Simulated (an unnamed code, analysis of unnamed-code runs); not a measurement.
## monolayer Bi with a O adatom (hollow): binding, spin and levels

Question: how strongly does the O adatom (hollow) bind to monolayer Bi, in which spin state, and does it put states into the gap? Model: a cell of 18 host atoms with 1 O put in, with vacuum above and below.

Program: the unnamed code. Level of theory: plane-wave PAW DFT, PBE; supercells relaxed in a periodic cell with vacuum, the primitive cell and the final single points with the Coulomb interaction cut along the normal. Results are calculated unless marked as measured.

This is a report of a sequence of runs, with most program output left out.

The database entry behind the starting cell lists a temperature near 78 K, so it need not match the best structure at ambient conditions.

## 1. The starting structure

The cell holds 19 atoms: 18 Bi and 1 O. Cell: a = 13.028 Å, b = 13.028 Å, c = 35.000 Å, α = 90.0°, β = 90.0°, γ = 120.0°. It derives from Bi (Bi monolayer (from R-3m)), repeated 3×3×1. Vacuum lies along c. Nearest the centre at fractional (0.778, 0.556, 0.552): O19 at 0.00 Å, Bi3 at 2.69 Å, Bi15 at 2.69 Å, Bi13 at 2.69 Å, Bi18 at 3.68 Å, Bi10 at 3.68 Å, Bi16 at 3.68 Å, Bi5 at 5.11 Å.

Structure file:

```xyz
19
Lattice="13.0282 0.0000 0.0000 -6.5141 11.2828 0.0000 0.0000 0.0000 35.0000" Properties=species:S:1:pos:R:3
Bi   -2.1714    3.7609   18.3621
Bi    2.1714    1.2536   16.6379
Bi   -4.3427    7.5219   18.3621
Bi    0.0000    5.0146   16.6379
Bi   -6.5141   11.2828   18.3621
Bi   -2.1714    8.7755   16.6379
Bi    2.1714    3.7609   18.3621
Bi    6.5141    1.2536   16.6379
Bi    0.0000    7.5219   18.3621
Bi    4.3427    5.0146   16.6379
Bi   -2.1714   11.2828   18.3621
Bi    2.1714    8.7755   16.6379
Bi    6.5141    3.7609   18.3621
Bi   10.8569    1.2536   16.6379
Bi    4.3427    7.5219   18.3621
Bi    8.6855    5.0146   16.6379
Bi    2.1714   11.2828   18.3621
Bi    6.5141    8.7755   16.6379
O     6.5141    6.2682   19.3355
```

The cell's shortest repeat is 13.0 Å.

## 2. The perfect sheet

One layer is cut from the bulk crystal and relaxed, atoms and in-plane cell, with the Coulomb interaction cut along the normal so that the layer doesn't feel its images.

cell/input.yaml

```yaml
crystal:
  lattice:
    - [4.535, 0.0, 0.0]
    - [-2.2675, 3.927425, 0.0]
    - [0.0, 0.0, 25.590952]
  atoms:
    - { symbol: Bi, position: [0.0, 1.0, 0.5310843] }
    - { symbol: Bi, position: [0.6666667, 0.3333333, 0.4689157] }
  periodic: [true, true, false]
basis:
  ecutwfc: 420
  xc_grid: 2
hamiltonian:
  xc: pbe
kpoints:
  mp_grid: { grid: [8, 8, 1] }
scf:
  occupations: { method: fermi_dirac, width: 0.02 }
  max_iter: 60
relax:
  f_tol: 0.005
  max_steps: 60
  cell: {}
output:
  forces: true
checkpoint:
  write: "../cell.run"
  compress: false
  write_wavefunctions: false
  write_every: 100000
```

Command:

```sh
> dft run input.yaml --threads 4 --pin off --max-ram 15073MiB --backend cpu --events-out ev --progress --plain --runs-dir out
```

Elapsed: 10 s, on 4 threads of Arm Neoverse V1, shared host; peak memory 0.71 GiB; 39 s of CPU time.

The in-plane vectors went from 4.535 and 4.535 Å, as in the bulk, to 4.343 and 4.343 Å; the layer is 1.72 Å thick between its outer atoms.

## 3. Does the sheet stay flat and symmetric?

The defect-free supercell is relaxed from atoms displaced by 0.08 Å at random. A buckling or a charge-density wave of the sheet itself would otherwise be counted to the defect.

pristine.relax/input.yaml

```yaml
crystal:
  lattice:
    - [13.0282398651, 0.0, 0.0]
    - [-6.5141199326, 11.2827866898, 0.0]
    - [0.0, 0.0, 14.0]
  atoms:
    - { symbol: Bi, position: [0.0, 0.3333333333, 0.5615810392] }
    - { symbol: Bi, position: [0.2222222222, 0.1111111111, 0.4384189608] }
    - { symbol: Bi, position: [0.0, 0.6666666667, 0.5615810392] }
    - { symbol: Bi, position: [0.2222222222, 0.4444444444, 0.4384189608] }
[... 8 atom lines left out ...]
    - { symbol: Bi, position: [0.6666666667, 0.3333333333, 0.5615810392] }
    - { symbol: Bi, position: [0.8888888889, 0.1111111111, 0.4384189608] }
    - { symbol: Bi, position: [0.6666666667, 0.6666666667, 0.5615810392] }
    - { symbol: Bi, position: [0.8888888889, 0.4444444444, 0.4384189608] }
    - { symbol: Bi, position: [0.6666666667, 1.0, 0.5615810392] }
    - { symbol: Bi, position: [0.8888888889, 0.7777777778, 0.4384189608] }
basis:
  ecutwfc: 420
  xc_grid: 2
hamiltonian:
  xc: pbe
kpoints:
  mp_grid: { grid: [2, 2, 1] }
scf:
  occupations: { method: fermi_dirac, width: 0.01 }
  max_iter: 60
output:
  forces: true
relax:
  f_tol: 0.015
  max_steps: 100
  random_displacement: { amplitude: 0.08, seed: 500 }
```

Elapsed: 74 s, on 4 threads; peak memory 5.6 GiB; 4.8 min of CPU time.

A first try of the k-points missed the dense mesh's energy by 168 meV an atom, so the mesh was refined. At a 2×2×1 Γ-centred mesh the symmetric supercell lies within 9 meV an atom of the primitive cell's dense mesh.

It returns to the energy of the symmetric cell, so the symmetric sheet is kept as the host.

## 4. Band edges against the vacuum level

With the interaction cut along the normal, the potential far from the sheet is the zero of energy, so band edges and defect states of different cells share one scale, as long as a cell has no dipole along the normal.

host/input.yaml

```yaml
crystal:
  lattice:
    - [4.3427466217, 0.0, 0.0]
    - [-2.1713733109, 3.7609288966, 0.0]
    - [0.0, 0.0, 35.0]
  atoms:
    - { symbol: Bi, position: [0.0, 1.0, 0.5246324157] }
    - { symbol: Bi, position: [0.6666666667, 0.3333333333, 0.4753675843] }
  periodic: [true, true, false]
basis:
  ecutwfc: 420
  xc_grid: 2
hamiltonian:
  xc: pbe
kpoints:
  mp_grid: { grid: [6, 6, 1] }
  band_path: { path: [VBM, CBM], npoints: 1 }
scf:
  occupations: { method: fixed }
  max_iter: 60
output:
  forces: true
  eigenvalues: true
  write_potential: true
  volumetric_format: npy
```

It took 4.1 s on 4 threads; peak memory 0.74 GiB.

The band edges were searched for over the zone, on the density of this mesh. The valence top lies 4.16 eV and the conduction bottom 3.59 eV below the vacuum level: a gap of 0.57 eV.

## 5. Relaxing the neutral defect

Atoms start from random displacements, so no symmetry is imposed. The relaxation runs in a plain periodic cell, 21 Å high against 35 Å with the cut-off, with 19 Å between the perfect sheet and its image; that is cheaper, but a defect with a dipole feels the field of its images there.

q0.relax_smeared/input.yaml

```yaml
crystal:
  lattice:
    - [13.02823987, 0.0, 0.0]
    - [-6.51411993, 11.28278669, 0.0]
    - [0.0, 0.0, 21.0]
  atoms:
    - { symbol: Bi, position: [0.0, 0.33333333, 0.54105403] }
    - { symbol: Bi, position: [0.22222222, 0.11111111, 0.45894597] }
    - { symbol: Bi, position: [0.0, 0.66666667, 0.54105403] }
    - { symbol: Bi, position: [0.22222222, 0.44444444, 0.45894597] }
    - { symbol: Bi, position: [0.0, 1.0, 0.54105403] }
    - { symbol: Bi, position: [0.22222222, 0.77777778, 0.45894597] }
    - { symbol: Bi, position: [0.33333333, 0.33333333, 0.54105403] }
    - { symbol: Bi, position: [0.55555556, 0.11111111, 0.45894597] }
    - { symbol: Bi, position: [0.33333333, 0.66666667, 0.54105403] }
    - { symbol: Bi, position: [0.55555556, 0.44444444, 0.45894597] }
    - { symbol: Bi, position: [0.33333333, 1.0, 0.54105403] }
    - { symbol: Bi, position: [0.55555556, 0.77777778, 0.45894597] }
    - { symbol: Bi, position: [0.66666667, 0.33333333, 0.54105403] }
    - { symbol: Bi, position: [0.88888889, 0.11111111, 0.45894597] }
    - { symbol: Bi, position: [0.66666667, 0.66666667, 0.54105403] }
    - { symbol: Bi, position: [0.88888889, 0.44444444, 0.45894597] }
    - { symbol: Bi, position: [0.66666667, 1.0, 0.54105403] }
    - { symbol: Bi, position: [0.88888889, 0.77777778, 0.45894597] }
    - { symbol: O, position: [0.777778, 0.555556, 0.58740333] }
basis:
  ecutwfc: 420
  xc_grid: 2
hamiltonian:
  xc: pbe
kpoints:
  mp_grid: { grid: [2, 2, 1] }
scf:
  occupations: { method: fermi_dirac, width: 0.01 }
  max_iter: 60
output:
  forces: true
relax:
  f_tol: 0.03
  max_steps: 80
  random_displacement: { amplitude: 0.05, seed: 450 }
```

Elapsed: 7.7 min, on 4 threads; peak memory 8.5 GiB.

In the next tables energies count from the displaced start, and moves from the positions in the input.

Step by step:

| step | energy less that of the first step (eV) | largest force component (eV/Å) |
| --- | --- | --- |
| 1 | 0.0000 | 1.4751 |
| 2 | -1.1083 | 1.0793 |
| 3 | -1.4210 | 0.4249 |
| 4 | -1.5071 | 0.1802 |
| 5 | -1.5619 | 0.1719 |
| 6 | -1.5873 | 0.1134 |
| 7 | -1.5915 | 0.1023 |
| 8 | -1.7025 | 0.4429 |
| 9 | -1.7794 | 0.5211 |
| 10 | -1.8442 | 0.2654 |
| 11 | -1.8822 | 0.1981 |
| 12 | -1.9119 | 0.1084 |
| 13 | -1.9173 | 0.0466 |
| 14 | -1.9198 | 0.0329 |
| 15 | -1.9209 | 0.0170 |

The atoms that moved most (Å, from the sites as typed, ahead of the random displacement, the mean shift of all atoms taken out):

| atom | dx | dy | dz | length |
| --- | --- | --- | --- | --- |
| Bi6 | 0.367 | 0.595 | -0.157 | 0.717 |
| Bi8 | -0.204 | -0.515 | -0.199 | 0.589 |
| Bi3 | -0.280 | -0.376 | 0.188 | 0.504 |
| Bi13 | 0.034 | 0.331 | 0.250 | 0.416 |
| O19 | 0.263 | -0.197 | 0.125 | 0.352 |
| Bi11 | -0.115 | 0.210 | 0.222 | 0.327 |
| Bi12 | 0.190 | -0.102 | -0.114 | 0.244 |
| Bi7 | -0.127 | 0.177 | 0.042 | 0.222 |

Final coordinates:

```xyz
19
Lattice="13.0282 0.0000 0.0000 -6.5141 11.2828 0.0000 0.0000 0.0000 21.0000" Properties=species:S:1:pos:R:3
Bi   -2.1924    3.7417   11.2404
Bi    2.0652    1.3492    9.7880
Bi   -4.6207    7.1398   11.5459
Bi   -0.0603    5.0989    9.5370
Bi   -6.6038   11.2385   11.4258
Bi   -1.8031    9.3645    9.4770
Bi    2.0462    3.9316   11.3998
Bi    6.3116    0.7317    9.4345
Bi    0.0534    7.6641   11.2080
Bi    4.3387    4.9700    9.6832
Bi   -2.2851   11.4864   11.5802
Bi    2.3628    8.6670    9.5198
Bi    6.5498    4.0855   11.6078
Bi   10.8729    1.1992    9.5665
Bi    4.4573    7.4593   11.4172
Bi    8.6318    4.8650    9.4871
Bi    2.1360   11.1691   11.2064
Bi    6.5884    8.7465    9.6739
O     6.7789    6.0646   12.4566
```

With the common shift of the atoms taken out, the largest displacement is 0.72 Å, and the sheet with its defect is 1.30 Å thicker than the perfect one.

The adatom ends 0.85 Å above the sheet's highest atom, with Bi3 at 2.15 Å, Bi13 at 2.17 Å, Bi15 at 2.90 Å and Bi16 at 3.70 Å nearest.

## 6. Energies and states on the vacuum scale

Single points with the cut-off give energies without the images along the normal, and levels against the vacuum; the images in the plane remain.

The cell differs from the one that the last finished run ended in (c 21.000 → 35.000 Å).

q0.point.pbe/input.yaml

```yaml
crystal:
  lattice:
    - [13.02823987, 0.0, 0.0]
    - [-6.51411993, 11.28278669, 0.0]
    - [0.0, 0.0, 35.0]
  atoms:
    - { symbol: Bi, position: [-0.00246278, 0.33163251, 0.52115432] }
    - { symbol: Bi, position: [0.21830854, 0.1195841, 0.47965843] }
    - { symbol: Bi, position: [-0.0382675, 0.63280823, 0.52988282] }
[... 6 atom lines left out ...]
    - { symbol: Bi, position: [0.55327486, 0.44049806, 0.47666156] }
[... 2 atom lines left out ...]
    - { symbol: Bi, position: [0.68378826, 0.36209746, 0.53165285] }
[... 1 atom line left out ...]
    - { symbol: Bi, position: [0.67268401, 0.66112114, 0.526207] }
[... 2 atom lines left out ...]
    - { symbol: Bi, position: [0.89330666, 0.7752051, 0.47639607] }
    - { symbol: O, position: [0.78907633, 0.53751043, 0.55590369] }
  periodic: [true, true, false]
basis:
  ecutwfc: 420
  xc_grid: 2
hamiltonian:
  xc: pbe
kpoints:
  mp_grid: { grid: [2, 2, 1] }
scf:
  occupations: { method: fermi_dirac, width: 0.01 }
  max_iter: 60
output:
  forces: true
  eigenvalues: true
  eigenstates: { localisation: true }
  populations: true
  band_densities: [{ bands: [v1, v1] }, { bands: [c1, c1] }]
  write_density: true
  write_potential: true
  volumetric_format: npy
checkpoint:
  write: "../q0.point.pbe.run"
  compress: false
  write_wavefunctions: false
  write_every: 100000
```

Elapsed: 2.2 min, on 4 threads; peak memory 12 GiB; 8.5 min of CPU time.

With the cut-off the largest force on the relaxed structure is 0.024 eV/Å, so the structure stays at rest.

States next to the filling edge at the first k-point, on the run's own zero (eigenstates.tsv). The participation number counts the atoms that a state is spread over, of 19; bands count from 0.

| spin | band | energy (eV) | occupation | participation | largest share on | share |
| --- | --- | --- | --- | --- | --- | --- |
| both | 132 | -5.159 | 2.00 | 11.1 | Bi11 | 0.16 |
| both | 133 | -5.099 | 2.00 | 11.7 | Bi16 | 0.17 |
| both | 134 | -4.996 | 2.00 | 14.1 | Bi18 | 0.11 |
| both | 135 | -4.944 | 2.00 | 12.5 | O19 | 0.14 |
| both | 136 | -4.567 | 2.00 | 15.7 | Bi10 | 0.09 |
| both | 137 | -4.289 | 2.00 | 18.1 | Bi1 | 0.08 |
| both | 138 | -3.545 | 0.00 | 15.5 | Bi2 | 0.10 |
| both | 139 | -3.330 | 0.00 | 16.1 | Bi15 | 0.10 |
| both | 140 | -3.323 | 0.00 | 14.1 | Bi8 | 0.12 |
| both | 141 | -3.217 | 0.00 | 13.1 | Bi1 | 0.10 |
| both | 142 | -3.029 | 0.00 | 15.0 | Bi9 | 0.10 |

Under PBE at the first k-point of a 2×2×1 Γ-centred mesh, the highest filled state is spread over 18 of 19 atoms, and the lowest empty one, 0.74 eV above it, is spread over 16 of 19 atoms.

Löwdin populations of the atoms near the centre, and their excess over far atoms of the same element, which can also hold differences between inequivalent host sites (the log counts sites from 0):

| atom | distance from the centre (Å) | electrons | excess |
| --- | --- | --- | --- |
| O19 | 0.36 | 6.781 | - |
| Bi3 | 2.23 | 14.504 | -0.466 |
| Bi13 | 2.30 | 14.515 | -0.455 |
| Bi15 | 2.55 | 14.824 | -0.146 |
| Bi18 | 3.64 | 15.015 | 0.046 |
| Bi10 | 3.67 | 15.009 | 0.039 |
| Bi16 | 3.82 | 15.047 | 0.077 |
| Bi5 | 5.05 | 14.972 | 0.002 |

Smooth density of the highest filled band in the ca plane at fractional y = 0.556, through the centre, with atoms of O within 0.45 Å of it.

Values in units of 1e-2 Å⁻³, 13 rows by 16 columns, each cell a mean:
```
0.0 0.0 0.0 0.0 0.2 0.5 0.7 1.3 0.7 0.1 0.0 0.0 0.0 0.0 0.0 0.0
0.0 0.0 0.0 0.0 0.2 0.3 0.3 0.3 0.3 0.0 0.0 0.0 0.0 0.0 0.0 0.0
0.0 0.0 0.0 0.0 0.0 0.0 0.0 0.2 2.2 0.0 0.0 0.0 0.0 0.0 0.0 0.0
0.0 0.0 0.0 0.0 0.0 0.1 0.1 0.4 0.7 0.0 0.0 0.0 0.0 0.0 0.0 0.0
0.0 0.0 0.0 0.0 0.3 0.9 0.9 0.7 0.2 0.0 0.0 0.0 0.0 0.0 0.0 0.0
0.0 0.0 0.0 0.0 0.3 0.9 0.8 0.4 0.1 0.0 0.0 0.0 0.0 0.0 0.0 0.0
0.0 0.0 0.0 0.0 0.0 0.1 0.1 0.0 0.0 0.0 0.0 0.0 0.0 0.0 0.0 0.0
0.0 0.0 0.0 0.0 0.0 0.0 0.0 0.0 0.0 0.0 0.0 0.0 0.0 0.0 0.0 0.0
0.0 0.0 0.0 0.0 0.1 0.2 0.1 0.1 0.0 0.0 0.0 0.0 0.0 0.0 0.0 0.0
0.0 0.0 0.0 0.0 0.2 0.4 0.5 0.3 0.1 0.0 0.0 0.0 0.0 0.0 0.0 0.0
0.0 0.0 0.0 0.0 0.1 0.2 0.2 0.1 0.0 0.0 0.0 0.0 0.0 0.0 0.0 0.0
0.0 0.0 0.0 0.0 0.0 0.0 0.0 0.0 0.0 0.0 0.0 0.0 0.0 0.0 0.0 0.0
0.0 0.0 0.0 0.0 0.1 0.2 0.2 0.3 0.2 0.0 0.0 0.0 0.0 0.0 0.0 0.0
```
Columns run along c (16.0 Å, from fractional 0.32 to 0.78 of the cell), rows up along a (13.0 Å). Atoms in or near the plane, at fractional coordinates: O at (0.56, 0.79).

Smooth density of the lowest empty band in the ca plane at fractional y = 0.556, through the centre, with atoms of O within 0.45 Å of it.

Ten steps, logarithmic in the rise over the least value, from '0' (0.000 Å⁻³) to '9' (0.058 Å⁻³), each cell a mean:
```
00000000011223333566654321100000000000000000
00000000011111102466665432100000000000000000
00000000000111113456653221110000000000000000
00000000000011223444347631110000000000000000
00000000000111122221379853110000000000000000
00000000000111111000144653210000000000000000
00000000000111101111012332210000000000000000
00000000000111112333222222110000000000000000
00000000000111123444433322110000000000000000
00000000000111123344433322100000000000000000
00000000000111111223333221100000000000000000
00000000000111100011222211000000000000000000
00000000000111111111111111000000000000000000
00000000001111111101111110000000000000000000
00000000001111100000111110000000000000000000
00000000001110001111122111000000000000000000
00000000001111233332122111000000000000000000
00000000001111344432111110000000000000000000
00000000000001223210001100000000000000000000
00000000000100000000000000000000000000000000
00000000001111111111111000000000000000000000
00000000011222333333221100000000000000000000
00000000011233344444332100000000000000000000
00000000012233444555543211000000000000000000
```
Columns run along c (16.0 Å, from fractional 0.32 to 0.78 of the cell), rows up along a (13.0 Å). Atoms in or near the plane, at fractional coordinates: O at (0.56, 0.79).

Valence density in the ca plane at fractional y = 0.556, through the centre, with atoms of O within 0.45 Å of it. It is the smooth field of the valence electrons, not physical close to the nuclei.

Ten steps, logarithmic in the rise over the least value, from '0' (0.0 e/Å³) to '9' (5.1 e/Å³), each cell a mean:
```
00000000000112333345543210000000000000000000
00000000000122333456664310000000000000000000
00000000000112223345554321000000000000000000
00000000000001112223467753100000000000000000
00000000000000011112579974100000000000000000
00000000000000001112468863100000000000000000
00000000000000111112234431000000000000000000
00000000000011222233322110000000000000000000
00000000000112333444432100000000000000000000
00000000000112334444432100000000000000000000
00000000000012233333221100000000000000000000
00000000000001111111110000000000000000000000
00000000000000011110000000000000000000000000
00000000000000000100000000000000000000000000
00000000000001111111100000000000000000000000
00000000000112222222211000000000000000000000
00000000000123444333221000000000000000000000
00000000000123444433321000000000000000000000
00000000000123333322211000000000000000000000
00000000000011222111100000000000000000000000
00000000000000001000000000000000000000000000
00000000000000000000000000000000000000000000
00000000000000011111110000000000000000000000
00000000000011122222322100000000000000000000
```
Columns run along c (16.0 Å, from fractional 0.32 to 0.78 of the cell), rows up along a (13.0 Å). Atoms in or near the plane, at fractional coordinates: O at (0.56, 0.79).

Formation energy from total energies, with O (O2 molecule) as references:

| total moment (μB) | formation energy (eV) |
| --- | --- |
| 0 | -0.80 |

## 7. Results

* valence top of the perfect sheet below vacuum: 4.16 eV
* gap of the perfect sheet (PBE): 0.57 eV
* largest displacement, common shift taken out: 0.72 Å
* height of the adatom over the sheet's highest atom: 0.85 Å
* shortest bond of the adatom: Bi 2.15 Å
* formation energy, elements as references (PBE): -0.80 eV
* moment of the lowest state among those obtained: 0 μB

In words: Under PBE the neutral adatom costs -0.80 eV against the perfect sheet and the elements' reference phases, so it is downhill from them, without spin polarisation, the only state obtained. Keep in mind: the images lie 13.0 Å apart in the plane; semilocal functionals make the gap too small and spread bound carriers; Kohn–Sham levels are not transition levels, and excitons, strong in sheets, are left out; spin–orbit coupling, which matters for the heavy atoms here, is left out; the binding of the gas molecule that sets a chemical potential is uncorrected; a free-standing sheet, no substrate.

[Logs are printed without paths, hosts, clocks, repeated set-up lines and the standing remarks that a program may print on its own settings, such as how far it seeks lower states.]

[Hosts, paths, dates, database ids (printed as entryN), source tags and the programs' standing remarks are cut or masked in the printed files.]

[Maps of the electrostatic potential energy from the unnamed code leave out the sawtooth potential of an applied field or a dipole correction, so their vacuum need not be flat.]
